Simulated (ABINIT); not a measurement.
# CaF2 (Fluorite): G0W0 in ABINIT against the bands in the screening, part 2 of 2

How does the gap of CaF2 (Fluorite) converge in the bands in the screening?

ABINIT 10.8.3; PBE and many-body steps on it, plane waves. Known limits of the many-body steps: not at the basis limit; coarse k mesh.

So far. Step 2 (Screening, 4×4×4 mesh, 20 bands, screening to 163.3 eV): Local fields lower ε∞ by 6 %. On a Γ-centred mesh this coarse the value itself is usually too large, while a short band sum pulls it down. Step 5 (27 bands): The gap on the mesh goes from 7.33 eV to 10.69 eV, a correction of +3.36 eV.

## 6. Screening, 4×4×4 mesh, 78 bands, screening to 163.3 eV

This step: RPA screening on PBE, plane waves, norm-conserving pseudopotentials.

run.abi

```
acell 3*1.0 Angstrom
rprim 
  0.000000000000 2.731000000000 2.731000000000
  2.731000000000 0.000000000000 2.731000000000
  2.731000000000 2.731000000000 -0.000000000000
ntypat 2
znucl 20 9
natom 3
typat 1 2 2
xred 
  0.000000000000 0.000000000000 0.000000000000
  0.250000000000 0.250000000000 0.250000000000
  0.750000000000 0.750000000000 0.750000000000
pp_dirpath "pseudos"
pseudos "Ca.upf, F.upf"
ecut 36
ngkpt 4 4 4
nshiftk 1
shiftk 0 0 0
kptopt 1
chksymbreak 0
istwfk *1
occopt 1
irdwfk 1
optdriver 3
nband 78
ecuteps 6
inclvkb 2
awtr 1
symchi 1
indata_prefix "in"
outdata_prefix "out"
tmpdata_prefix "tmp"
```

Run with:

```
OMP_NUM_THREADS=1 mpirun -n 8 abinit run.abi > log
```

What it wrote:

```text
.Version 10.8.3 of ABINIT. v10.8.2 released Aug 2026.

 Symmetries : space group Fm -3 m (#225); Bravais cF (face-center cubic)
[... echo of the input left out ...]
== DATASET  1 ==================================================================
-   mpi_nproc: 8, omp_nthreads: 1 (-1 if OMP is not activated)

--- !DatasetInfo
iteration_state: {dtset: 1, }
dimensions: {natom: 3, nkpt: 8, mband: 78, nsppol: 1, nspinor: 1, nspden: 1, mpw: 2874, }
cutoff_energies: {ecut:  36.0, pawecutdg:  -1.0, }
[...]
--------------------------------------------------------------------------------
[... chi0 elements left out ...]
 For q-point:  0.000010 0.000020 0.000030
  dielectric constant =   2.1772
  dielectric constant without local fields =   2.3551

  Average fulfillment of the sum rule on Im[epsilon] for q-point    1 :     54.08  [%]
[... wings left out ...]
  q-point number  2        q = ( 0.250000, 0.000000, 0.000000) [r.l.u.]
--------------------------------------------------------------------------------
[... chi0 elements left out ...]
  Average fulfillment of the sum rule on Im[epsilon] for q-point    2 :     66.34  [%]

 [... 6 further q-points ...]
```

The job ended after 8.1 s (8 MPI ranks of Arm Neoverse V2, shared host; peak memory 1.1 GiB; 64 s of CPU time).

Numbers from this step:

```yaml
eps_infinity_with_local_fields_on_this_mesh_along_the_program_s_q_direction: 2.177
the_same_without_local_fields: 2.355
plasma_frequency: 28.50 eV
plane_waves_in_the_screening_matrix: 181
```

## 7. 78 bands

This step: G0W0 on PBE, plane waves, norm-conserving pseudopotentials.

Edit run.abi of step 6 so:

```diff
@@ -24,8 +24,17 @@
 irdwfk 1
-optdriver 3
+optdriver 4
 nband 78
+gwcalctyp 0
+ecutsigx 36
+symsigma 1
+nkptgw 2
+kptgw 
+  0.5000000000 0.5000000000 0.0000000000
+  0.0000000000 0.0000000000 0.0000000000
+bdgw 
+  10 14
+  10 15
 ecuteps 6
-inclvkb 2
-awtr 1
-symchi 1
+irdscr 1
+ppmodel 1
 indata_prefix "in"
```

What it wrote:

```text
.Version 10.8.3 of ABINIT. v10.8.2 released Aug 2026.

 Symmetries : space group Fm -3 m (#225); Bravais cF (face-center cubic)
[... echo of the input left out ...]
== DATASET  1 ==================================================================
-   mpi_nproc: 8, omp_nthreads: 1 (-1 if OMP is not activated)

--- !DatasetInfo
iteration_state: {dtset: 1, }
dimensions: {natom: 3, nkpt: 8, mband: 78, nsppol: 1, nspinor: 1, nspden: 1, mpw: 2874, }
cutoff_energies: {ecut:  36.0, pawecutdg:  -1.0, }
[...]
Band     E0 <VxcDFT>   SigX SigC(E0)      Z dSigC/dE  Sig(E)    E-E0       E
[...]
14  10.399 -14.763  -7.258  -3.676   0.876  -0.141 -11.408   3.355  13.755
       15  10.399 -14.763  -7.258  -3.676   0.876  -0.141 -11.408   3.355  13.755

== END DATASET(S) ==============================================================
================================================================================

 -outvars: echo values of variables after computation  --------
           etotal      0.0000000000E+00
            nband          78
             nkpt           8
          spgroup         225
 [... the other variables as echoed above ...]

 Calculation completed.
```

The job ended after 3.7 s (8 MPI ranks; peak memory 1.1 GiB).

Numbers from this step:

| Quantity | Value |
| --- | --- |
| G0W0 gap on the points computed | 10.23 eV |
| starting gap on the mesh | 7.332 eV |
| k of the valence top | 0.5, 0.5, 0 |
| k of the conduction bottom | 0, 0, 0 |
| least direct G0W0 gap on the computed points | 10.55 eV |

Against the run before, the gap moves by −0.458 eV.

## 8. Screening, 4×4×4 mesh, 165 bands, screening to 163.3 eV

This step: RPA screening on PBE, plane waves, norm-conserving pseudopotentials.

Edit run.abi of step 7 so:

```diff
@@ -24,17 +24,8 @@
 irdwfk 1
-optdriver 4
-nband 78
-gwcalctyp 0
-ecutsigx 36
-symsigma 1
-nkptgw 2
-kptgw 
-  0.5000000000 0.5000000000 0.0000000000
-  0.0000000000 0.0000000000 0.0000000000
-bdgw 
-  10 14
-  10 15
+optdriver 3
+nband 165
 ecuteps 6
-irdscr 1
-ppmodel 1
+inclvkb 2
+awtr 1
+symchi 1
 indata_prefix "in"
```

What it wrote:

```text
.Version 10.8.3 of ABINIT. v10.8.2 released Aug 2026.

 Symmetries : space group Fm -3 m (#225); Bravais cF (face-center cubic)
[... echo of the input left out ...]
== DATASET  1 ==================================================================
-   mpi_nproc: 8, omp_nthreads: 1 (-1 if OMP is not activated)

--- !DatasetInfo
iteration_state: {dtset: 1, }
dimensions: {natom: 3, nkpt: 8, mband: 165, nsppol: 1, nspinor: 1, nspden: 1, mpw: 2874, }
cutoff_energies: {ecut:  36.0, pawecutdg:  -1.0, }
[...]
--------------------------------------------------------------------------------
[... chi0 elements left out ...]
 For q-point:  0.000010 0.000020 0.000030
  dielectric constant =   2.1817
  dielectric constant without local fields =   2.3645

  Average fulfillment of the sum rule on Im[epsilon] for q-point    1 :     75.06  [%]
[... wings left out ...]
  q-point number  2        q = ( 0.250000, 0.000000, 0.000000) [r.l.u.]
--------------------------------------------------------------------------------
[... chi0 elements left out ...]
  Average fulfillment of the sum rule on Im[epsilon] for q-point    2 :     81.61  [%]

 [... 6 further q-points ...]
```

It took 16 s on 8 MPI ranks; peak memory 1.4 GiB.

This step gave:

| Property | Result |
| --- | --- |
| ε∞ with local fields, on this mesh, along the program's q direction | 2.182 |
| the same without local fields | 2.365 |
| plasma frequency | 28.50 eV |
| plane waves in the screening matrix | 181 |

## 9. 165 bands

This step: G0W0 on PBE, plane waves, norm-conserving pseudopotentials.

Edit run.abi of step 8 so:

```diff
@@ -24,8 +24,17 @@
 irdwfk 1
-optdriver 3
-nband 165
+optdriver 4
+nband 78
+gwcalctyp 0
+ecutsigx 36
+symsigma 1
+nkptgw 2
+kptgw 
+  0.5000000000 0.5000000000 0.0000000000
+  0.0000000000 0.0000000000 0.0000000000
+bdgw 
+  10 14
+  10 15
 ecuteps 6
-inclvkb 2
-awtr 1
-symchi 1
+irdscr 1
+ppmodel 1
 indata_prefix "in"
```

What it wrote:

```text
.Version 10.8.3 of ABINIT. v10.8.2 released Aug 2026.

 Symmetries : space group Fm -3 m (#225); Bravais cF (face-center cubic)
[... echo of the input left out ...]
== DATASET  1 ==================================================================
-   mpi_nproc: 8, omp_nthreads: 1 (-1 if OMP is not activated)

--- !DatasetInfo
iteration_state: {dtset: 1, }
dimensions: {natom: 3, nkpt: 8, mband: 78, nsppol: 1, nspinor: 1, nspden: 1, mpw: 2874, }
cutoff_energies: {ecut:  36.0, pawecutdg:  -1.0, }
[...]
Band     E0 <VxcDFT>   SigX SigC(E0)      Z dSigC/dE  Sig(E)    E-E0       E
[...]
14  10.399 -14.763  -7.258  -3.739   0.877  -0.140 -11.460   3.303  13.702
       15  10.399 -14.763  -7.258  -3.739   0.877  -0.140 -11.460   3.303  13.702

== END DATASET(S) ==============================================================
================================================================================

 -outvars: echo values of variables after computation  --------
           etotal      0.0000000000E+00
            nband          78
             nkpt           8
          spgroup         225
 [... the other variables as echoed above ...]

 Calculation completed.
```

Wall time 3.8 s (8 MPI ranks); peak memory 1.1 GiB.

This step gave:

| Item | Value |
| --- | --- |
| G0W0 gap on the points computed | 10.16 eV |
| starting gap on the mesh | 7.332 eV |
| k of the valence top | 0.5, 0.5, 0 |
| k of the conduction bottom | 0, 0, 0 |
| least direct G0W0 gap on the computed points | 10.48 eV |

Against the run before, the gap moves by −0.073 eV.

## 10. The runs together

Times are wall times on 8 MPI ranks of Arm Neoverse V2, shared host, good to a factor of about two. A run's time includes the screening step that it read.

| run | mesh | bands | screening cutoff (eV) | DFT gap (eV) | gap on the mesh (eV) | direct (eV) | ε∞ used | time |
| --- | --- | --- | --- | --- | --- | --- | --- | --- |
| 20 bands | 4×4×4 | 78 | 163.3 | 7.332 | 11.393 | 11.697 | 1.93 | 6.4 s |
| 27 bands | 4×4×4 | 78 | 163.3 | 7.332 | 10.688 | 11.001 | 2.11 | 7.1 s |
| 78 bands | 4×4×4 | 78 | 163.3 | 7.332 | 10.230 | 10.555 | 2.18 | 12 s |
| 165 bands | 4×4×4 | 78 | 163.3 | 7.332 | 10.157 | 10.483 | 2.18 | 20 s |

## 11. Results

| Item | Value |
| --- | --- |
| 20 bands | 11.393 eV |
| 27 bands | 10.688 eV |
| 78 bands | 10.230 eV |
| 165 bands | 10.157 eV |
| known limits | not at the basis limit; coarse k mesh |

**Reading.** The setting moved: bands in the screening. From 20 bands to 165 bands the gap moves by −1.24 eV, for 3.1 times the time. The last step still moves it by −0.073 eV. Bands and screening cutoff are coupled, so a series along one setting does not show full convergence. Bands and cutoff are finite, so the gap is not at the basis limit. The miss can reach some tenths of an eV and take either sign; the mesh is an error of its own. In the G0W0 runs levels were corrected at 2 k points alone, so a gap called «on the mesh» is the least over those, and an edge elsewhere would be missed. The 4×4×4 mesh is coarse for this cell, which bears on the long-range parts of exchange and screening.

[Paths, hosts, dates, memory and timing lines, banners, echoed tables and standing remarks are left out of the program output.]

[Logs are printed without paths, hosts, clocks, repeated set-up lines and the standing remarks that a program may print on its own settings, such as how far it seeks lower states.]

[Runs of the session that timed out or met a known fault of the program may be left out.]

[Hosts, paths, dates, database ids (printed as entryN), source tags and the programs' standing remarks are cut or masked in the printed files.]

[G0W0 gaps are taken among the corrected bands and points alone; a level outside them can change the order at an edge.]

[Where the unnamed code stands beside ABINIT at settings called matched, ABINIT's density can come from a denser mesh and the files from another edition; pairs whose starting gaps differed by over 0.03 eV were left out, so agreement reads better than it is.]
